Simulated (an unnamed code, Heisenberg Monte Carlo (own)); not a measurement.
## SrVO3: the spin model worked by hand

The couplings of SrVO3 come from one DFT run. What ordering temperature do they give in mean field, and can the program's values be reproduced by hand?

Main program and level: unnamed code; PBEsol with U = 3.2 eV on V d; plane-wave spin-polarised DFT, collinear, PAW, exchange couplings from one run's states; PAW set soft_1.

In doubt: couplings from runs with rigid moments are approximate, which bears on exchange couplings and what follows from them; warnings of the run leave room for a lower electronic state (unnamed code), so energies may not be the lowest and differences between runs may mislead.

## (1) The starting structure

It takes space group Pm-3m (No. 221, cubic). The conventional cell has a = 3.841 Å, b = 3.841 Å, c = 3.841 Å, α = 90.00°, β = 90.00°, γ = 90.00°. Nearest to Sr lie 12 O at 2.72 Å. Nearest to V lie 6 O at 1.92 Å. Nearest to O lie 2 V at 1.92 Å and 4 Sr at 2.72 Å. Farther neighbours and most contacts between anions are not listed.

## (2) What the run gave

Contents of input.yaml:

```yaml
crystal:
  lattice:
    - [7.6818, 0.0, 0.0]
    - [3.8409, 3.8409, 0.0]
    - [3.8409, 0.0, 3.8409]
  atoms:
    - { symbol: Sr, position: [0.75, 0.5, 0.5] }
    - { symbol: Sr, position: [0.25, 0.5, 0.5] }
    - { symbol: V, position: [0.0, 0.0, 0.0], spin: 0.7 }
    - { symbol: V, position: [0.5, 0.0, 0.0], spin: -0.7 }
    - { symbol: O, position: [0.25, 0.0, 0.0] }
    - { symbol: O, position: [0.75, 0.0, 0.0] }
    - { symbol: O, position: [0.75, 0.5, 0.0] }
    - { symbol: O, position: [0.25, 0.5, 0.0] }
    - { symbol: O, position: [0.75, 0.0, 0.5] }
    - { symbol: O, position: [0.25, 0.0, 0.5] }
magnetization:
  spin_polarized: true
kpoints:
  mp_grid: { grid: [4, 8, 8] }
  band_path:
    path:
      - [0.0, 0.0, 0.0]
      - [0.0, 0.5, 0.0]
      - [0.25, 0.625, 0.25]
      - [0.75, 0.75, 0.375]
      - [0.0, 0.0, 0.0]
      - [0.5, 0.5, 0.5]
      - [0.5, 0.75, 0.25]
    npoints: 11
hamiltonian:
  xc: pbesol
  hubbard:
    sites: [{ species: V, l: d, u_eff: 3.2, starting_ns: occupation_matrices }]
  pseudopotentials: { kind: paw, paw: { folder: soft_1 }, xc_functional: pbe }
scf:
  occupations: { method: fermi_dirac, width: 0.05 }
  lower_state_search: "off"
output:
  write_bands: true
  eigenstates:
    nscf_kmesh: { grid: [4, 8, 8] }
    top_band: c82
    exchange_couplings: { magnetic: [{ species: V }] }
checkpoint:
  read: ground.run
```

Started as:

```sh
$ dft run input.yaml --threads 4 --pin off --max-ram 8192MiB --backend cpu --events-out ev --progress --plain --runs-dir out
```

Numbers of over 12 decimals in the logs are rounded to 6 here.

Output:

```text
[...]
k-point 1 ↑: bands = [... 37 lower, 10.2723, 10.3093, 10.4853, 10.7029, 11.8324, 12.0222, 13.7670, 14.0157, ... 7 higher]
  k-point 2 ↑: bands = [... 37 lower, 9.7902, 9.7977, 10.4498, 10.9159, 12.2079, 12.6512, 13.7928, 13.8525, ... 7 higher]
  k-point 77 ↓: bands = [... 37 lower, 9.5181, 9.8432, 9.8437, 11.2803, 12.7826, 12.8272, 13.4251, 13.4618, ... 7 higher]
Occupation matrices written to <dir>
[key lines of the parts left out:]
SCF converged after 11 iterations
Magnetization: -0.0000 μB (41.0000 up, 41.0000 down)
Free energy (F): -16126.804766 eV
Fermi energy:    11.616379 eV
```

It took 4.4 min on 4 threads of Arm Neoverse V1, shared host; peak memory 2.2 GiB; 17 min of CPU time.

No rotation is typed; constrained moments failed or did not fit here, and the run fell back to rigid ones.

This run about the antiferromagnetic state, at rigid moments, gave the couplings below. The convention is E = −Σ J_ij e_i·e_j over ordered pairs of unit vectors, so every pair counts twice and J > 0 favours parallel moments. The V atoms that carry the moments see the same couplings, so one of them stands for all; s is +1 for neighbours whose moment is parallel in this state and −1 for opposed ones.

| distance (Å) | neighbours z | s | J (meV) |
| --- | --- | --- | --- |
| 3.84 | 6 | -1 | -3.7 |
| 5.43 | 6 | +1 | 0.226 |
| 5.43 | 6 | +1 | 0.0873 |
| 6.65 | 6 | -1 | -0.19 |
| 6.65 | 2 | -1 | -0.272 |
| 7.68 | 6 | +1 | 0.135 |
| 8.59 | 12 | -1 | -0.0248 |
| 8.59 | 12 | -1 | -0.00946 |

Shells beyond 8.59 Å are left out: from this cut on the running sum stays, over the next shells, within 2.5 % of the sum out to 10.9 Å, so closeness to the program's value is partly built in; the exercise shows the formula.

## (3) Mean-field temperature

In mean field each spin sees h = 2 J₀ m along its own direction, with J₀ = Σ z s J (the 2 comes from counting each pair twice). For classical unit spins m = coth x − 1/x with x = h/k_BT, which is x/3 for small x, so order sets in at k_BT = 2 J₀/3.

| distance (Å) | z × s × J | term (meV) | running J₀ (meV) | 2 J₀/3k_B (K) |
| --- | --- | --- | --- | --- |
| 3.84 | 6 × (-1) × (-3.7) | 22.2 | 22.2 | 172 |
| 5.43 | 6 × (+1) × (0.226) | 1.36 | 23.6 | 182 |
| 5.43 | 6 × (+1) × (0.0873) | 0.524 | 24.1 | 186 |
| 6.65 | 6 × (-1) × (-0.19) | 1.14 | 25.2 | 195 |
| 6.65 | 2 × (-1) × (-0.272) | 0.544 | 25.8 | 199 |
| 7.68 | 6 × (+1) × (0.135) | 0.81 | 26.6 | 206 |
| 8.59 | 12 × (-1) × (-0.0248) | 0.298 | 26.9 | 208 |
| 8.59 | 12 × (-1) × (-0.00946) | 0.114 | 27.0 | 209 |

With k_B = 0.08617 meV/K: T = 2 × 26.98 / (3 × 0.08617) = 209 K. The program, summing all shells, gives 210 K.

## (4) Energies of other orders

The energy of a collinear order is −Σ z s J a spin, with the signs s of that order. Summed by program over every pair out to 10.9 Å, against the free energies of self-consistent runs at a smearing of 0.05 eV (meV a magnetic atom, above «antiferro q=(1/2,1/2,1/2) +−»; q in fractions of the reciprocal vectors of the smallest cell; some runs did not keep their typed orbital occupations):

| typed order | from the couplings | self-consistent | largest moment (μB) |
| --- | --- | --- | --- |
| antiferro q=(0,0,1/2) +− | 33.1 | 10.2 | 0.80 |
| ferro + | 48.6 | 14.7 | 0.87 |
| antiferro q=(0,1/2,1/2) +− | 21.4 | 21.3 | 0.75 |

## (5) Results

| Property | Result |
| --- | --- |
| J₀ from the table | 27.0 meV |
| mean-field temperature by hand | 209 K |
| mean-field temperature of the program | 210 K |

**Reading.** The table gives J₀ = 27.0 meV and a mean-field temperature of 209 K, 0.64 % from the program's value. Summed by distance, the neighbours at 3.84 Å support the order most, with 22.2 meV. The couplings miss the energies of the other orders by up to 231 %; leaving out the last 1 Å of pairs moves the sums by under 0.01 meV. Fluctuations lower the estimate: 156 K by Tyablikov, 150 K by Monte Carlo (own code), smoothed heat-capacity peak and 167 K by its susceptibility peak, against 210 K in mean field.

Caveats: In sibling runs with other settings (the Hubbard U and strain; 10 of 10 at rigid moments) the mean-field temperature, where this order stays the lowest by its couplings, runs from 146 to 250 K; it is not, or not firmly, in 1 (U = 1.6 eV on V d). This exercise is set only for crystals whose listed pairs give the program's mean-field value within 4 %, so that agreement is no test of the method. Temperatures are for classical spins of fixed length. Couplings at rigid moments can miss size and sign. The cell is a database entry; whether it is the phase that this substance takes at low temperature was not checked, so the results belong to this structure alone. The program's own search for lower states was off in the run that this rests on.

[Logs and program files are shortened in this print: banners, set-up blocks, solver, clock and traceback lines can be left out without a mark of their own.]

[Logs are printed without paths, hosts, clocks, repeated set-up lines and the standing remarks that a program may print on its own settings, such as how far it seeks lower states.]

[Hosts, paths, dates, database ids (printed as entryN), source tags and the programs' standing remarks are cut or masked in the printed files.]

[Where a cell is said to come from a database of computed structures, the database is the Materials Project.]
